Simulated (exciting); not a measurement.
Two BSE runs for the O K edge of NbAgO3, space group Pm-3m. Run A: exciting, all-electron LAPW+lo, LDA, exchange and screened direct term (singlet BSE), 4×4×4 shifted k points, 29 conduction bands, |G+q| up to 3 bohr⁻¹, full RPA screening with nempty = 54, Lorentzian half width 0.45 eV. Run B differs in one setting: k mesh, kernel cutoff, basis, band set, screening or width.

Energy from the Kohn–Sham onset, core level to the lowest empty state found on the meshes used; one zero for both, scaled to A's maximum:

```csv
E (eV),A,B
-5.0,0.01,0.04
-4.5,0.02,0.05
-4.0,0.02,0.06
-3.5,0.02,0.07
-3.0,0.03,0.08
-2.5,0.04,0.10
-2.0,0.05,0.13
-1.5,0.08,0.17
-1.0,0.13,0.23
-0.5,0.26,0.31
0.0,0.59,0.41
0.5,0.66,0.49
1.0,0.96,0.53
1.5,0.75,0.52
2.0,0.46,0.47
2.5,0.40,0.42
3.0,0.36,0.40
3.5,0.39,0.38
4.0,0.39,0.38
4.5,0.37,0.38
5.0,0.34,0.38
5.5,0.37,0.40
6.0,0.55,0.43
6.5,0.65,0.44
7.0,0.54,0.42
7.5,0.44,0.38
8.0,0.37,0.34
8.5,0.26,0.29
9.0,0.18,0.25
9.5,0.15,0.23
10.0,0.11,0.22
10.5,0.12,0.23
11.0,0.21,0.26
11.5,0.42,0.30
12.0,0.51,0.32
12.5,0.45,0.31
13.0,0.31,0.28
13.5,0.23,0.24
14.0,0.15,0.21
14.5,0.13,0.19
15.0,0.15,0.19
15.5,0.17,0.19
16.0,0.16,0.19
16.5,0.16,0.20
17.0,0.20,0.21
17.5,0.25,0.23
18.0,0.29,0.25
18.5,0.35,0.26
19.0,0.32,0.26
19.5,0.32,0.25
20.0,0.29,0.23
20.5,0.21,0.20
21.0,0.17,0.17
21.5,0.14,0.15
22.0,0.11,0.13
22.5,0.09,0.11
23.0,0.08,0.10
```

Which is the likeliest?

The half width (eV) from 0.45 to 1.35. The spectrum differs from run A by 29 % r.m.s. The highest maximum lies at 1.1 eV (0.53), against 1.1 eV (1.00). Only the width of each line changes; the area stays. A table step wider than the lines misses their tops. Other settings could leave a like mark; this is the change that was made.

Measured cost of this study's runs, whether or not they are used above (exciting, LDA, LAPW, NbAgO3, 5 atoms, k-mesh 4×4×4), on shared hosts:

| run | empty bands | hardware | runs | wall time |
| --- | --- | --- | --- | --- |
| SCF | – | 2 MPI ranks of Arm Neoverse V2 | 2 | 74 to 76 s each |
| core-level BSE | 29 | 2 MPI ranks of Arm Neoverse V2 | 1 | 27 min |
| core-level BSE, from stored matrix elements | 29 | 2 threads of Arm Neoverse V2 | 1 | 42 s |

Each time is that of one step. Some steps read the files of earlier runs, which need not all be listed here.

[Banner, clock and machine lines of the logs are left out without a mark of their own.]

[Logs are printed without paths, hosts, clocks, repeated set-up lines and the standing remarks that a program may print on its own settings, such as how far it seeks lower states.]

[Hosts, paths, dates, database ids (printed as entryN), source tags and the programs' standing remarks are cut or masked in the printed files.]
